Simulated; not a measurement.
# Magnetic state of Gd2Mo2C3 from several starts, part 2 of 2

A self-consistent run ends on one state, which hangs on the start. Several orders of Gd2Mo2C3 are therefore started and their energies compared.

Plane-wave spin-polarised DFT; first run at LDA with U = 6 eV on Gd f; each input names its own settings.

So far. Step 2 (Order 1, typed as ferro ++): The run ends ferromagnetic, with moments up to 6.93 μB.

### Step 4. Order 3, typed as antiferro +−

Level of this step: LDA with U = 6 eV on Gd f; plane-wave spin-polarised DFT, collinear, default PAW files, self-consistent single point.

The density is converged from the given moments; the state reached depends on that start.

Input file input.yaml:

```yaml
crystal:
  lattice:
    - [5.935, -1.67875, 0.0]
    - [5.935, 1.67875, 0.0]
    - [-2.259059473, 0.0, 5.2937304104]
  atoms:
    - { symbol: Gd, position: [0.39147, 0.39147, 0.18063], spin: 7.0 }
    - { symbol: Gd, position: [0.60853, 0.60853, 0.81937], spin: -7.0 }
    - { symbol: Mo, position: [0.15766, 0.15766, 0.3259] }
    - { symbol: Mo, position: [0.84234, 0.84234, 0.6741] }
    - { symbol: C, position: [0.2512, 0.2512, 0.732] }
    - { symbol: C, position: [0.7488, 0.7488, 0.268] }
    - { symbol: C, position: [0.0, 0.0, 0.0] }
magnetization:
  spin_polarized: true
kpoints:
  mp_grid: { grid: [14, 14, 8] }
hamiltonian:
  xc: lda
  hubbard:
    sites: [{ species: Gd, l: f, u_eff: 6.0 }]
    projectors: ortho-atomic
scf:
  occupations: { method: fermi_dirac, width: 0.05 }
checkpoint:
  write: ground.run
  compress: false
  write_wavefunctions: false
  write_every: 100000
```

Started as:

```sh
$ dft run input.yaml --threads 4 --pin off --max-ram 8192MiB --backend cpu --events-out ev --progress --plain --runs-dir out
```

Numbers of over 12 decimals in the logs are rounded to 6 here.

Log:

```text
[...]
Crystal: 7 atoms, lattice volume = 105.487 Å³
Basis set: ecut = 420 eV, 2073 PW (Γ)
Bands: 54, of which v1, the nominal top of the filled ones, is band 38 counted from 1 (37 counted from 0)
Symmetry: 2 space group operations
[...]
k-points: 429 of 1568 (time reversal used)
[...]
Starting moments: Σ|m| = 14 μB on 2 of 7 sites
[...]
Per-site moments (μB) at R_I (Å): [(6.934817, 1.015853), (-6.934817, 1.015853), (0.00484585, 0.851898), (-0.00484566, 0.851898), (0.00495588, 0.863557), (-0.00495588, 0.863557), (-4.622817855467708e-8, 0.851898)]
Free energy (F): -28670.348359 eV
[...]
Internal energy: -28670.332179 eV  (E = F + TS)
E sigma→0 (E₀):  -28670.340269 eV
Entropy (-TS):   -0.016180 eV (-2.311 meV/atom)
Fermi energy:    15.347435 eV
[...]
Occupation matrices written to <dir>
[key lines of the parts left out:]
SCF converged after 13 iterations
Magnetization: 0.0000 μB (38.0000 up, 38.0000 down)
```

Run time: 87 s. Hardware: 4 threads of Intel Xeon Platinum 8559C (Emerald Rapids), shared host; peak memory 4.1 GiB; 5.6 min of CPU time.

Site moment by atom:

| atom | site moment (μB) |
| --- | --- |
| Gd1 | 6.93 |
| Gd2 | -6.93 |
| Mo3 | 0.00 |
| Mo4 | 0.00 |
| C5 | 0.00 |
| C6 | 0.00 |
| C7 | 0.00 |

The run ends antiferromagnetic, with moments up to 6.93 μB, 0.159 meV an atom below the first run in free energy.

### Step 5. Start 4: antiferro q=(0,1/2,0) +−+−

The cell is doubled to 14 atoms to hold this order.

input.yaml, the sections that differ from step 4:

```yaml
crystal:
  lattice:
    - [5.935, -1.67875, 0.0]
    - [11.87, 3.3575, 0.0]
    - [-2.259059473, 0.0, 5.2937304104]
  atoms:
    - { symbol: Gd, position: [0.39147, 0.195735, 0.18063], spin: 7.0 }
    - { symbol: Gd, position: [0.39147, 0.695735, 0.18063], spin: -7.0 }
    - { symbol: Gd, position: [0.60853, 0.304265, 0.81937], spin: 7.0 }
    - { symbol: Gd, position: [0.60853, 0.804265, 0.81937], spin: -7.0 }
    - { symbol: Mo, position: [0.15766, 0.07883, 0.3259] }
    - { symbol: Mo, position: [0.15766, 0.57883, 0.3259] }
    - { symbol: Mo, position: [0.84234, 0.42117, 0.6741] }
    - { symbol: Mo, position: [0.84234, 0.92117, 0.6741] }
    - { symbol: C, position: [0.2512, 0.1256, 0.732] }
    - { symbol: C, position: [0.2512, 0.6256, 0.732] }
    - { symbol: C, position: [0.7488, 0.3744, 0.268] }
    - { symbol: C, position: [0.7488, 0.8744, 0.268] }
    - { symbol: C, position: [0.0, 0.0, 0.0] }
    - { symbol: C, position: [0.0, 0.5, 0.0] }
kpoints:
  mp_grid: { grid: [14, 7, 8] }
# magnetization, hamiltonian, scf, checkpoint: as in step 4
```

Log:

```text
Engine: dft, x86_64-unknown-linux-gnu
Pseudopotentials: kind: paw
Pseudopotential: Gd, paw, valence charge 18, recommended cutoff 420 eV (normal), Gd.paw
Pseudopotential: Mo, paw, valence charge 14, recommended cutoff 420 eV (normal), Mo.paw
Pseudopotential: C, paw, valence charge 4, recommended cutoff 420 eV (normal), C.paw
Functional definition: SPW92
  exchange = slater_x
  correlation = pw_c
Error: memory limit exceeded: the `cold-start seed` phase needs 8.98 GiB against the run's memory maximum of 8.00 GiB; largest carriers: wavefunctions 5.23 GiB, hubbard atomic tables 3.20 GiB, unmodelled-tail allowance 0.36 GiB, plane-wave basis 0.10 GiB, ion tables 0.07 GiB; a later phase of this entry needs more than this one; wavefunction blocks cannot be spilled: the DFT+U terms tabulate every k-point at once
with nothing else changed it takes a maximum of at least 8.98 GiB, with nothing to spare, and 9.88 GiB leaves up to a tenth: --max-ram 9.88GiB where that set the maximum, else more of the term that did, and with no share typed, where 9.88 GiB is over 0.88 of the host's memory or its container's limit, a share of 0.88 or more that holds the maximum too (--max-ram-frac F), where one does; The budget is ten elevenths of [...]
```

Elapsed: 14 s, on 4 threads; peak memory 3.6 GiB.

The program refused the input before any cycle.

The program's message: “Error: memory limit exceeded: the `cold-start seed` phase needs 8.98 GiB against the run's memory maximum of 8.00 GiB; largest carriers: wavefunctions 5.23 GiB, hubbard atomic tables 3.20 GiB, unmodel …”

The program's reason: memory limit exceeded: the `cold-start seed` phase needs 8.98 GiB against the run's memory maximum of 8.00 GiB.

### Step 6. Ranking

Lowest of the starts tried; no proof of the ground state. Ranking, by row:

| typed order | final state | order kept | energy over the lowest (meV an atom) | energy (meV a magnetic atom) | largest moment (μB) | net moment (μB a cell) | atoms |
| --- | --- | --- | --- | --- | --- | --- | --- |
| antiferro +- | antiferromagnetic | yes | 0 | 0 | 6.935 | 0 | 7 |
| ferro ++ | ferromagnetic | yes | 0.159 | 0.555 | 6.93 | 14.12 | 7 |

### Step 7. Summary of results

| Quantity | Value |
| --- | --- |
| lowest state found | antiferromagnetic (typed antiferro +−) |
| largest site moment in that state | 6.93 μB |
| net moment a cell in that state | 0 μB |
| next state | ferromagnetic, 0.555 meV a magnetic atom higher |

In words: Of the runs that finished, the antiferromagnetic state from the start «antiferro +−» lies lowest, with moments up to 6.93 μB, 0.56 meV a magnetic atom below the next, a ferromagnetic state. The two lowest states lie so close that the mesh, the functional or spin–orbit coupling could swap them. The moments on Gd change by no more than 1 % between the orders, so they keep their size. Not in the ranking, since the run did not finish: «antiferro q=(0,1/2,0) +−−+» and «antiferro q=(0,1/2,0) +−+−». These are free energies at a smearing of 0.05 eV; extrapolated to zero width the step to the next state is 0.758 meV a magnetic atom.

Caveats: Only free energies at a smearing of 0.05 eV are compared; with states at the Fermi level the differences shift at zero width. Only 2 distinct collinear end states were compared; further patterns, canted and longer-period orders are not in the ranking. The cell is a database entry; whether it is the phase that this substance takes at low temperature was not checked, so the results belong to this structure alone. The 4f shell is half filled, so it carries no orbital moment to first order.

[Logs and program files are shortened in this print: banners, set-up blocks, solver, clock and traceback lines can be left out without a mark of their own.]

[Logs are printed without paths, hosts, clocks, repeated set-up lines and the standing remarks that a program may print on its own settings, such as how far it seeks lower states.]

[Hosts, paths, dates, database ids (printed as entryN), source tags and the programs' standing remarks are cut or masked in the printed files.]

[Where a cell is said to come from a database of computed structures, the database is the Materials Project.]
